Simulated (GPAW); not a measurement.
## LiTaO3 (R3c): G0W0 on several meshes in GPAW

Wanted: mesh dependence and cost of G0W0 for LiTaO3 (R3c).

Method: LDA and many-body steps on it, plane waves, in GPAW 26.7.0.

## 1. Starting point

Symmetry: R3c, No. 161, trigonal system. The conventional cell has a = 5.154 Å, b = 5.154 Å, c = 13.783 Å, α = 90.00°, β = 90.00°, γ = 120.00°. Nearest to Li lie 6 O at 2.04 to 2.31 Å. Nearest to Ta lie 6 O at 1.91 to 2.07 Å. Nearest to O lie 2 Ta at 1.91 to 2.07 Å and 2 Li at 2.04 to 2.31 Å. Farther neighbours and most contacts between anions are not listed.

Coordinates:

```xyz
10
Lattice="2.5770 1.4878 4.5943 -2.5770 1.4878 4.5943 0.0000 -2.9757 4.5943" Properties=species:S:1:pos:R:3 pbc="T T T"
Li    0.0000    0.0000    3.8703
Li    0.0000    0.0000   10.7618
Ta    0.0000    0.0000    0.0124
Ta    0.0000    0.0000    6.9039
O    -0.6299   -1.4430    5.5564
O     1.5647    0.1760    5.5564
O    -0.9348    1.2670    5.5564
O    -1.6422   -0.2208    7.8536
O     0.6299    1.5326    7.8536
O     1.0123   -1.3118    7.8536
```

The cell and positions come from the Crystallography Open Database and are kept as given unless a step says otherwise. Spin-orbit coupling is left out unless a step names it.

## 2. Empty states on the mesh, 4×4×4 mesh, 249 bands

This step: GPAW 26.7.0; DFT, LDA, plane waves, PAW.

The sums over transitions need many empty states on a uniform mesh; this step solves for them.

Contents of run.py:

```python
import json
import numpy as np
from gpaw.mpi import world
from gpaw import GPAW

calc = GPAW('gs.gpw').fixed_density(kpts={'size': (4, 4, 4), 'gamma': True},
    nbands=290,
    convergence={'bands': 249},
    txt='nscf.txt')
calc.write('full.gpw', mode='all')
res = {}
kpts = calc.get_ibz_k_points()
res['kpts'] = kpts
res['eigenvalues'] = [calc.get_eigenvalues(kpt=k) for k in range(len(kpts))]
res['n_electrons'] = calc.get_number_of_electrons()

if world.rank == 0:
    with open('result.json', 'w') as f:
        json.dump(res, f, default=lambda x: x.tolist())
```

On the command line:

```sh
> mpirun -n 8 gpaw python run.py
```

Numbers of over 12 decimals in the logs are rounded to 6 here.

Output:

```text
Diagonalizing LCAO Hamiltonian
Converting LCAO to pw mode
convergence criteria:
- Maximum integral of absolute [eigenst]ate change: 4e-08 eV^2 / valence electron
maximum number of iterations: 100

SCF iterations
|iter     |     time |      energy | eigst |  dens |
|iter:   1|  |             | +4.20 |       |
|iter:   2|  |             | +3.01 |       |
|iter:   3|  |             | +1.87 |       |
[...]
|iter:  13|  |             | -6.82 |       |
|iter:  14|  |             | -7.39 |       |
|iter:  15|  |             | -7.67c|       |
SCF steps: 15
  __  _  _
 | _ |_)|_||  |
 |__||  | ||/\| - 26.7.0

Input parameters:
  mode=PW(ecut=600.0),
  convergence={'bands': 249},
  gpts=array([32, 32, 32]),
  kpts=MonkhorstPack(size=(4, 4, 4), gamma=True),
  maxiter=100,
  nbands=290,
  occupations=Occupations(name='fermi-dirac', width=0.001, fixmagmom=False),
  parallel={},
  xc=XC(name='LDA')
# Writing to full.gpw (mode='all')
  [... matrices ...]

timing:  # [seconds]
  Total: 0.516  # ━━━━━━━━━━━━━━━━━━━━━━━━━━━━━━━━━━━━━━━━━━━━━━━━━━━━━━━━━━━
```

It took 2.2 min on 8 MPI ranks of Intel Xeon at 2.50GHz (Skylake/Cascade Lake), shared host; peak memory 2.6 GiB.

Numbers from this step:

```
gap                                                           : 3.771 eV
k of the valence top                                          : 0, 0, 0
k of the conduction bottom                                    : 0, 0, 0
least direct gap                                              : 3.771 eV
k points computed                                             : 14
lowest point of the top converged band, above the valence top : 86.9525 eV
```

On this mesh the gap is 3.771 eV.

## 3. 4×4×4

Now the one-shot GW correction: screening in the RPA, then the self-energy of the levels asked for.

This step: G0W0 on LDA, plane waves, PAW.

Contents of run.py:

```python
import json
import numpy as np
from gpaw.mpi import world
from gpaw.response.g0w0 import G0W0

gw = G0W0('full.gpw',
    filename='gw',
    kpts=[0],
    bands=(30, 34),
    ecut=60,
    nbands=111,
    integrate_gamma='WS',
    ppa=True)
gw.calculate()
res = {mode: {k: v for k, v in r.items() if k != 'sigma_eskwn'}
       for mode, r in gw.all_results.items()}

if world.rank == 0:
    with open('result.json', 'w') as f:
        json.dump(res, f, default=lambda x: x.tolist())
```

On the command line:

```sh
> mpirun -n 8 gpaw python run.py
```

Output:

```text
Using integrator: PointIntegrator
FrequencyGridDescriptor(from 0.000+0.000j to 0.000+27.211j eV, 2 points)
Nonperiodic BCs:  [False False False]
Using integrator: PointIntegrator
FrequencyGridDescriptor(from 0.000+0.000j to 0.000+27.211j eV, 2 points)
Nonperiodic BCs:  [False False False]
  ___  _ _ _
 |   || | | |
 | | || | | |
 |__ ||_____|
 |___|

BZ k-points: Symmetries present (total): 3

  [... matrices ...]
64 k-points: 4 x 4 x 4 Monkhorst-Pack grid + [1/8,1/8,1/8]
14 k-points in the irreducible part of the Brillouin zone
       k-points in crystal coordinates                weights
   0:     0.00000000    0.00000000    0.00000000          1/64
   1:     0.25000000    0.00000000   -0.25000000          6/64
   2:     0.25000000    0.00000000    0.00000000          6/64
   3:     0.25000000    0.25000000   -0.25000000          6/64
   4:     0.25000000    0.25000000    0.00000000          6/64
   5:     0.25000000    0.25000000    0.25000000          2/64
   6:     0.50000000    0.00000000    0.00000000          3/64
   7:     0.50000000    0.00000000    0.25000000          6/64
   8:     0.50000000    0.25000000   -0.25000000          6/64
   9:     0.50000000    0.25000000    0.00000000          6/64
          ...
  13:     0.50000000    0.50000000    0.50000000          1/64

Distributing spins, k-points and bands (1 x 1 x 4) over 8 processes
Number of blocks: 1

Quasi particle states:
k-points (IBZ indices): [0]
Band range: (30, 34)
  [... matrices ...]
Computational parameters:
Plane wave cut-off: 60 eV
Number of bands: 111
Coulomb cutoff: None
Broadening: 0.1 eV

fxc modes: GW
Kernel: RPA
Using Godby-Needs plasmon-pole approximation:
  Fitting energy: i*E0, E0 = 1.000 Hartree
Summing all q:

Calculating screened Coulomb potential
No Coulomb truncation
FrequencyGridDescriptor(from 0.000+0.000j to 0.000+27.211j eV, 2 points)
Removing empty qpoint cache files...

Calculating chi0 body with:
    Ground state adapter containing:
    Number of spins: 1
    Number of kpoints: 64
    Number of irreducible kpoints: 14
    Number of completely occupied states: 32
    Number of partially occupied states: 32
    Occupied states memory: 16.0 M / cpu

    Linear response parametrization:
    q_c: [0.0, 0.0, 0.0]
    Number of frequency points: 2
    Planewave cutoff: 60.0
    Number of bands: 111
    Number of planewaves: 119
    Broadening (eta): 1e-06
    comm.size: 8
    kncomm.size: 8
    blockcomm.size: 1

    Memory estimate of potentially large arrays:
        chi0_wGG: 0.432159 M / cpu
Integrating chi0 body.

Symmetries of q_c:
    Direct symmetries (Uq -> q): 3
    Indirect symmetries (TUq -> q): 3
In total 6 allowed symmetries.

  [... matrices ...]
14 groups of equivalent kpoints. 78.125% reduction.

Integral kind: response function
Integrating chi0 head and wings.

Symmetries of q_c:
    Direct symmetries (Uq -> q): 3
    Indirect symmetries (TUq -> q): 3
In total 6 allowed symmetries.

  [... matrices ...]
14 groups of equivalent kpoints. 78.125% reduction.

Integral kind: response function wings

Calculating chi0 body with:
    Ground state adapter containing:
    Number of spins: 1
    Number of kpoints: 64
    Number of irreducible kpoints: 14
    Number of completely occupied states: 32
    Number of partially occupied states: 32
    Occupied states memory: 16.0 M / cpu

    Linear response parametrization:
[... the further q-points ...]

Results:
f:      Occupation numbers
eps:     KS-eigenvalues [eV]
vxc:     KS vxc [eV]
exx:     Exact exchange [eV]
sigma:   Self-energies [eV]
dsigma:  Self-energy derivatives
Z:       Renormalization factors
qp:      QP-energies [eV]

k-point 0 (0): (0.000, 0.000, 0.000)                GW
band       f     eps     vxc     exx   sigma  dsigma       Z      qp
                                                                   GW
  30   1.000   4.025 -20.916 -25.819   4.866  -0.276   0.784   3.996
  31   1.000   4.025 -20.916 -25.819   4.866  -0.276   0.784   3.997
  32   0.000   7.796 -19.591 -13.654  -3.550  -0.203   0.831   9.780
  33   0.000   7.796 -19.591 -13.654  -3.550  -0.203   0.831   9.780
```

Elapsed: 4.4 min, on 8 MPI ranks; peak memory 3.8 GiB; 35 min of CPU time.

This step gave:

```yaml
g0w0_gap_on_the_points_computed: 5.783 eV
least_direct_g0w0_gap_on_the_computed_points: 5.783 eV
z_at_the_valence_top: 0.7839
z_at_the_conduction_bottom: 0.8309
starting_gap_on_the_mesh: 3.771 eV
k_of_the_valence_top: 0, 0, 0
k_of_the_conduction_bottom: 0, 0, 0
```

The gap on the mesh goes from 3.77 eV to 5.78 eV, a correction of +2.01 eV.

## 4. Empty states on the mesh, 2×2×2 mesh, 121 bands

This step: DFT, LDA, plane waves, PAW.

Contents of run.py:

```python
import json
import numpy as np
from gpaw.mpi import world
from gpaw import GPAW

calc = GPAW('gs.gpw').fixed_density(kpts={'size': (2, 2, 2), 'gamma': True},
    nbands=141,
    convergence={'bands': 121},
    txt='nscf.txt')
calc.write('full.gpw', mode='all')
res = {}
kpts = calc.get_ibz_k_points()
res['kpts'] = kpts
res['eigenvalues'] = [calc.get_eigenvalues(kpt=k) for k in range(len(kpts))]
res['n_electrons'] = calc.get_number_of_electrons()

if world.rank == 0:
    with open('result.json', 'w') as f:
        json.dump(res, f, default=lambda x: x.tolist())
```

On the command line:

```sh
> mpirun -n 8 gpaw python run.py
```

Output:

```text
Diagonalizing LCAO Hamiltonian
Converting LCAO to pw mode
convergence criteria:
- Maximum integral of absolute [eigenst]ate change: 4e-08 eV^2 / valence electron
maximum number of iterations: 100

SCF iterations
|iter     |     time |      energy | eigst |  dens |
|iter:   1|  |             | +3.64 |       |
|iter:   2|  |             | +2.39 |       |
|iter:   3|  |             | +1.27 |       |
[...]
|iter:  11|  |             | -6.61 |       |
|iter:  12|  |             | -7.12 |       |
|iter:  13|  |             | -7.73c|       |
SCF steps: 13
  __  _  _
 | _ |_)|_||  |
 |__||  | ||/\| - 26.7.0

Input parameters:
  mode=PW(ecut=600.0),
  convergence={'bands': 121},
  gpts=array([32, 32, 32]),
  kpts=MonkhorstPack(size=(2, 2, 2), gamma=True),
  maxiter=100,
  nbands=141,
  occupations=Occupations(name='fermi-dirac', width=0.001, fixmagmom=False),
  parallel={},
  xc=XC(name='LDA')
# Writing to full.gpw (mode='all')
  [... matrices ...]

timing:  # [seconds]
  Total: 0.183  # ━━━━━━━━━━━━━━━━━━━━━━━━━━━━━━━━━━━━━━━━━━━━━━━━━━━━━━━━━━━
```

The job ended after 24 s (8 MPI ranks; peak memory 1.8 GiB).

Numbers from this step:

- gap: 3.771 eV
- k of the valence top: 0, 0, 0
- k of the conduction bottom: 0, 0, 0
- least direct gap: 3.771 eV
- k points computed: 4
- lowest point of the top converged band, above the valence top: 46.02 eV

On this mesh the gap is 3.771 eV.

## 5. 2×2×2

This step: G0W0 on LDA, plane waves, PAW.

Contents of run.py:

```python
import json
import numpy as np
from gpaw.mpi import world
from gpaw.response.g0w0 import G0W0

gw = G0W0('full.gpw',
    filename='gw',
    kpts=[0],
    bands=(30, 34),
    ecut=60,
    nbands=111,
    integrate_gamma='WS',
    ppa=True)
gw.calculate()
res = {mode: {k: v for k, v in r.items() if k != 'sigma_eskwn'}
       for mode, r in gw.all_results.items()}

if world.rank == 0:
    with open('result.json', 'w') as f:
        json.dump(res, f, default=lambda x: x.tolist())
```

On the command line:

```sh
> mpirun -n 8 gpaw python run.py
```

Output:

```text
Using integrator: PointIntegrator
FrequencyGridDescriptor(from 0.000+0.000j to 0.000+27.211j eV, 2 points)
Nonperiodic BCs:  [False False False]
Using integrator: PointIntegrator
FrequencyGridDescriptor(from 0.000+0.000j to 0.000+27.211j eV, 2 points)
Nonperiodic BCs:  [False False False]
  ___  _ _ _
 |   || | | |
 | | || | | |
 |__ ||_____|
 |___|

BZ k-points: Symmetries present (total): 3

  [... matrices ...]
8 k-points: 2 x 2 x 2 Monkhorst-Pack grid + [1/4,1/4,1/4]
4 k-points in the irreducible part of the Brillouin zone
       k-points in crystal coordinates                weights
   0:     0.00000000    0.00000000    0.00000000          1/8
   1:     0.50000000    0.00000000    0.00000000          3/8
   2:     0.50000000    0.50000000    0.00000000          3/8
   3:     0.50000000    0.50000000    0.50000000          1/8

Distributing spins, k-points and bands (1 x 1 x 4) over 8 processes
Number of blocks: 1

Quasi particle states:
k-points (IBZ indices): [0]
Band range: (30, 34)
  [... matrices ...]
Computational parameters:
Plane wave cut-off: 60 eV
Number of bands: 111
Coulomb cutoff: None
Broadening: 0.1 eV

fxc modes: GW
Kernel: RPA
Using Godby-Needs plasmon-pole approximation:
  Fitting energy: i*E0, E0 = 1.000 Hartree
Summing all q:

Calculating screened Coulomb potential
No Coulomb truncation
FrequencyGridDescriptor(from 0.000+0.000j to 0.000+27.211j eV, 2 points)
Removing empty qpoint cache files...

Calculating chi0 body with:
    Ground state adapter containing:
    Number of spins: 1
    Number of kpoints: 8
    Number of irreducible kpoints: 4
    Number of completely occupied states: 32
    Number of partially occupied states: 32
    Occupied states memory: 16.0 M / cpu

    Linear response parametrization:
    q_c: [0.0, 0.0, 0.0]
    Number of frequency points: 2
    Planewave cutoff: 60.0
    Number of bands: 111
    Number of planewaves: 119
    Broadening (eta): 1e-06
    comm.size: 8
    kncomm.size: 8
    blockcomm.size: 1

    Memory estimate of potentially large arrays:
        chi0_wGG: 0.432159 M / cpu
Integrating chi0 body.

Symmetries of q_c:
    Direct symmetries (Uq -> q): 3
    Indirect symmetries (TUq -> q): 3
In total 6 allowed symmetries.

  [... matrices ...]
4 groups of equivalent kpoints. 50.0% reduction.

Integral kind: response function
Integrating chi0 head and wings.

Symmetries of q_c:
    Direct symmetries (Uq -> q): 3
    Indirect symmetries (TUq -> q): 3
In total 6 allowed symmetries.

  [... matrices ...]
4 groups of equivalent kpoints. 50.0% reduction.

Integral kind: response function wings

Calculating chi0 body with:
    Ground state adapter containing:
    Number of spins: 1
    Number of kpoints: 8
    Number of irreducible kpoints: 4
    Number of completely occupied states: 32
    Number of partially occupied states: 32
    Occupied states memory: 16.0 M / cpu

    Linear response parametrization:
    q_c: [0.5, 0.0, 0.0]
[... the further q-points ...]

Results:
f:      Occupation numbers
eps:     KS-eigenvalues [eV]
vxc:     KS vxc [eV]
exx:     Exact exchange [eV]
sigma:   Self-energies [eV]
dsigma:  Self-energy derivatives
Z:       Renormalization factors
qp:      QP-energies [eV]

k-point 0 (0): (0.000, 0.000, 0.000)                GW
band       f     eps     vxc     exx   sigma  dsigma       Z      qp
                                                                   GW
  30   1.000   4.025 -20.916 -25.893   4.907  -0.276   0.784   3.971
  31   1.000   4.025 -20.916 -25.893   4.907  -0.276   0.784   3.971
  32   0.000   7.796 -19.591 -13.539  -3.616  -0.207   0.829   9.816
  33   0.000   7.796 -19.591 -13.539  -3.616  -0.207   0.829   9.815
```

Elapsed: 26 s, on 8 MPI ranks; peak memory 2.7 GiB.

This step gave:

* G0W0 gap on the points computed: 5.844 eV
* least direct G0W0 gap on the computed points: 5.844 eV
* Z at the valence top: 0.7840
* Z at the conduction bottom: 0.8288
* starting gap on the mesh: 3.771 eV
* k of the valence top: 0, 0, 0
* k of the conduction bottom: 0, 0, 0

Against G0W0 in GPAW (4×4×4 mesh, 111 bands, screening to 60 eV, Godby-Needs plasmon pole), the gap moves by +0.061 eV.

## 6. The runs together

Times are wall times on 8 MPI ranks of Intel Xeon at 2.50GHz (Skylake/Cascade Lake), shared host, good to a factor of about two.

```
  run   mesh  bands  screening cutoff (eV)  DFT gap (eV)  gap on the mesh (eV)  direct (eV)     time
4×4×4  4×4×4    111                     60         3.771                 5.783        5.783  4.4 min
2×2×2  2×2×2    111                     60         3.771                 5.844        5.844     26 s
```

## 7. Summary of results

| Property | Result |
| --- | --- |
| 4×4×4 | 5.783 eV |
| 2×2×2 | 5.844 eV |
| known limits | not at the basis limit; no spin-orbit coupling; coarse k mesh |

2×2×2: +0.061 eV against 4×4×4. Bands and cutoff are finite, so the gap is not at the basis limit. The miss can reach some tenths of an eV and take either sign; the mesh is an error of its own. These stock PAW sets were not made for GW; the filled d or f shell of Ta lies in the frozen core, which bears on start and correction. In the G0W0 runs levels were corrected at 1 k point alone, so a gap called «on the mesh» is the least over those, and an edge elsewhere would be missed. The many-body steps are scalar-relativistic: spin-orbit coupling is not in them.

[Paths, hosts, dates, memory and timing lines, banners, echoed tables and standing remarks are left out of the program output.]

[Logs are printed without paths, hosts, clocks, repeated set-up lines and the standing remarks that a program may print on its own settings, such as how far it seeks lower states.]

[Runs of the session that timed out or met a known fault of the program may be left out.]

[Hosts, paths, dates, database ids (printed as entryN), source tags and the programs' standing remarks are cut or masked in the printed files.]
